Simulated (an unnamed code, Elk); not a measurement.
**Optical response of a layer of MoSeS (model structure)**

Aim: how much light one layer of MoSeS (model structure) absorbs, and at which energies. The cell was made here by substitution or stacking, whether or not such a phase is known. The cell is first relaxed with the unnamed code.

Calculated with Elk 11.2.3 (patched build); DFT, PBE, all-electron APW+lo, Dirac cores, scalar-relativistic bands, independent-particle optical response without local fields.

Most raw output is cut from this account.

### Step 1. The structure

The cell holds 3 atoms: 1 Mo, 1 Se and 1 S. Its edges and angles: a = 3.289 Å, b = 3.289 Å, c = 30.142 Å, α = 90.0°, β = 90.0°, γ = 60.0°. The S of the upper face replaced by Se in a single layer of MoS2. Vacuum lies along c. The height across the vacuum is the one that the program set for its solve, not the one typed.

### Step 2. Relaxation

Spectra hang on bond lengths, so the cell is first brought to its minimum.

This step: DFT, PBE, plane-wave PAW, default files, scalar-relativistic, relaxation (unnamed code).

File input.yaml:

```yaml
crystal:
  lattice:
    - [3.28860577, 0.0, 0.0]
    - [1.64430288, 2.84801614, 0.0]
    - [0.0, 0.0, 19.05749833]
  atoms:
    - { symbol: Mo, position: [0.33333333, 0.33333333, 0.5] }
    - { symbol: Se, position: [0.66666667, 0.66666667, 0.58319284] }
    - { symbol: S, position: [0.0, 0.0, 0.41680716] }
  periodic: [true, true, false]
kpoints:
  mp_grid: { grid: [8, 8, 1] }
scf:
  occupations: { method: fermi_dirac, width: 0.05 }
hamiltonian:
  xc: pbe
output:
  forces: true
  stress: true
relax:
  f_tol: 0.02
  max_steps: 50
  cell: {}
```

Launch:

```console
> dft run input.yaml --threads 2 --pin off --max-ram 5120MiB --backend cpu --events-out ev --progress --plain --runs-dir out
```

Wall time 14 s (2 threads of Arm Neoverse V2, shared host); peak memory 0.47 GiB; 27 s of CPU time.

With the open boundary the program solves in a cell lengthened to 30.1 Å along the normal; volumes below are of that cell.

The steps of the relaxation:

| step | energy less that of the first step (eV) | largest force component (eV/Å) | volume (Å³) |
| --- | --- | --- | --- |
| 1 | 0.0000 | 2.4758 | 282.31 |
| 2 | -0.1688 | 0.3867 | 277.17 |
| 3 | -0.1799 | 0.3006 | 272.34 |
| 4 | -0.1833 | 0.0169 | 271.63 |
| 5* | -0.1831 | 0.0169 | 271.63 |

Relaxation steps marked * repeat the geometry before them on a plane-wave basis chosen anew for their cell, so energy and pressure can jump there.

The run keeps the 6 symmetry operations that it works with, so distortions that break them were not tested.

| cell as run | before | after | change |
| --- | --- | --- | --- |
| a (Å) | 3.289 | 3.226 | -1.9 % |
| b (Å) | 3.289 | 3.226 | -1.9 % |

The atoms that moved most (Å, along periodic axes as changes of fractional coordinates times the final cell, across vacuum about the mean position):

| atom | dx | dy | dz | length |
| --- | --- | --- | --- | --- |
| Se2 | 0.000 | 0.000 | 0.117 | 0.117 |
| Mo1 | 0.000 | 0.000 | -0.083 | 0.083 |
| S3 | 0.000 | 0.000 | -0.035 | 0.035 |

Final coordinates:

```xyz
3
Lattice="3.2258 0.0000 0.0000 1.6129 2.7936 0.0000 0.0000 0.0000 30.1418" Properties=species:S:1:pos:R:3
Mo    1.6129    0.9312    9.4462
Se    3.2258    1.8624   11.2315
S     0.0000    0.0000    7.9085
```

The relaxation ends with a largest force component of 0.017 eV/Å.

### Step 3. Ground state

The self-consistent density comes first; it also tells whether there is a gap, which decides the occupations and the need for a Drude term.

This step: DFT, PBE, all-electron APW+lo, Dirac cores, scalar-relativistic bands, ground state (Elk 11.2.3 (patched build)).

The cell differs from the one that the last finished run ended in (c 30.142 → 19.057 Å).

File elk.in:

```
tasks
  0
  120

xctype
  20

nempty
  10

lorbcnd
  .true.

rgkmax
  7.0

swidth
  0.0018375

maxscl
  100

epsengy
  1e-05

sppath
  './'

avec
  6.0959174769 0.0000000053 0.0000000000
  3.0479587338 5.2792193969 0.0000000000
  0.0000000000 0.0000000000 36.0134524642

atoms
  3
  'Mo.in'
  1
  0.3333333333 0.3333333333 0.4935047106   0.000 0.000 0.000
  'Se.in'
  1
  0.6666666667 0.6666666667 0.5871818049   0.000 0.000 0.000
  'S.in'
  1
  0.0000000000 1.0000000000 0.4128181951   0.000 0.000 0.000

ngridk
  12 12 1
```

Launch:

```console
> OMP_NUM_THREADS=2 elk
```

Numbers from this step:

* total energy: -6879 Ha
* Fermi energy: -0.6036 eV
* DOS at the Fermi level: 0.7732 states/eV/cell

There are states at the Fermi level within the smearing, so the occupations stay smeared and the carriers get a Drude term.

### Step 4. Independent particles

The spectrum is a sum over vertical transitions between filled and empty bands at the fixed density, so many empty bands are needed.

This step: DFT, PBE, all-electron APW+lo, Dirac cores, scalar-relativistic bands, independent-particle optical response without local fields (Elk 11.2.3 (patched build)).

Changes to elk.in since step 3:

```diff
@@ -1,4 +1,10 @@
 tasks
-  0
-  120
+  121
+
+optcomp
+  1 1
+  3 3
+
+intraband
+  .true.
 
@@ -17,9 +23,7 @@
 swidth
-  0.0018375
+  0.0055124
 
-maxscl
-  100
-
-epsengy
-  1e-05
+wplot
+  400 100 0
+  0.0 0.91873
```

Launch:

```console
> OMP_NUM_THREADS=2 elk
```

The absorbance of the free sheet, E ∥ x has structure finer than the step of the table below, so its rows give means over 0.5 eV, whole bins alone (the curve runs from 0.312 to 16.3 eV). Peaks (eV: height): 1.44: 14.1, 4.69: 14.9, 5.25: 14.9, 7.00: 10.7, 9.12: 12.7, 10.25: 14.9, 11.25: 14.6.

Sum at mesh points, not converged in k. The absorbance of the free sheet, E ∥ x by photon energy; means over each step:

| photon energy (eV) | absorbance of the free sheet, E ∥ x (%) |
| --- | --- |
| 1.0 | 9.84 |
| 1.5 | 13.3 |
| 2.0 | 10.4 |
| 2.5 | 8.95 |
| 3.0 | 7.62 |
| 3.5 | 9.30 |
| 4.0 | 10.7 |
| 4.5 | 13.6 |
| 5.0 | 13.2 |
| 5.5 | 14.3 |
| 6.0 | 11.7 |
| 6.5 | 9.57 |
| 7.0 | 9.87 |
| 7.5 | 7.74 |
| 8.0 | 7.07 |
| 8.5 | 8.80 |
| 9.0 | 12.2 |
| 9.5 | 11.3 |
| 10.0 | 12.8 |
| 10.5 | 14.4 |
| 11.0 | 13.8 |
| 11.5 | 12.3 |
| 12.0 | 11.1 |
| 12.5 | 10.1 |
| 13.0 | 8.90 |
| 13.5 | 8.96 |
| 14.0 | 8.39 |
| 14.5 | 8.59 |
| 15.0 | 6.89 |
| 15.5 | 5.73 |
| 16.0 | 4.60 |

The Im polarisability per area, E ∥ x has structure finer than the step of the table below, so its rows give means over 0.5 eV, whole bins alone (the curve runs from 0.312 to 16.3 eV). Peaks (eV: height): 1.38: 18.8.

Sum at mesh points, not converged in k. The Im polarisability per area, E ∥ x by photon energy; means over each step:

| photon energy (eV) | Im polarisability per area, E ∥ x (Å) |
| --- | --- |
| 1.0 | 17.4 |
| 1.5 | 16.3 |
| 2.0 | 9.27 |
| 2.5 | 6.24 |
| 3.0 | 4.34 |
| 3.5 | 4.62 |
| 4.0 | 4.72 |
| 4.5 | 5.54 |
| 5.0 | 4.81 |
| 5.5 | 4.79 |
| 6.0 | 3.50 |
| 6.5 | 2.57 |
| 7.0 | 2.47 |
| 7.5 | 1.76 |
| 8.0 | 1.50 |
| 8.5 | 1.79 |
| 9.0 | 2.44 |
| 9.5 | 2.11 |
| 10.0 | 2.32 |
| 10.5 | 2.53 |
| 11.0 | 2.30 |
| 11.5 | 1.94 |
| 12.0 | 1.64 |
| 12.5 | 1.42 |
| 13.0 | 1.19 |
| 13.5 | 1.15 |
| 14.0 | 1.03 |
| 14.5 | 1.03 |
| 15.0 | 0.779 |
| 15.5 | 0.620 |
| 16.0 | 0.475 |

### Step 5. What came out

At this level (PBE, independent particles) the MoSeS sheet is metallic or nearly so and absorbs 9.5 % of green light at normal incidence. The carriers' damping of 0.15 eV is typed, not computed; it shapes the response at the lowest energies. The run has no spin polarisation; magnetic order or correlation, untested here, could change the spectrum. The curves end at 16 eV, about where the summed bands run out. In the base run the cell is 19.1 Å high, and the in-plane polarisability is (ε − 1) times that height over 4π; a run in another cell uses its own height. The sum runs over mesh points 0.19 Å⁻¹ apart with no interpolation, so peaks are partly noise of the mesh, and the Drude plasma energy, a sum over the Fermi surface, isn't converged. Besides steps told in other documents, this task had 3 runs with a known fault of program or setting; those not told in a step above aren't shown.

[Machine, clock and banner lines and Python warnings are left out of the logs.]

[Logs are printed without paths, hosts, clocks, repeated set-up lines and the standing remarks that a program may print on its own settings, such as how far it seeks lower states.]

[Hosts, paths, dates, database ids (printed as entryN), source tags and the programs' standing remarks are cut or masked in the printed files.]
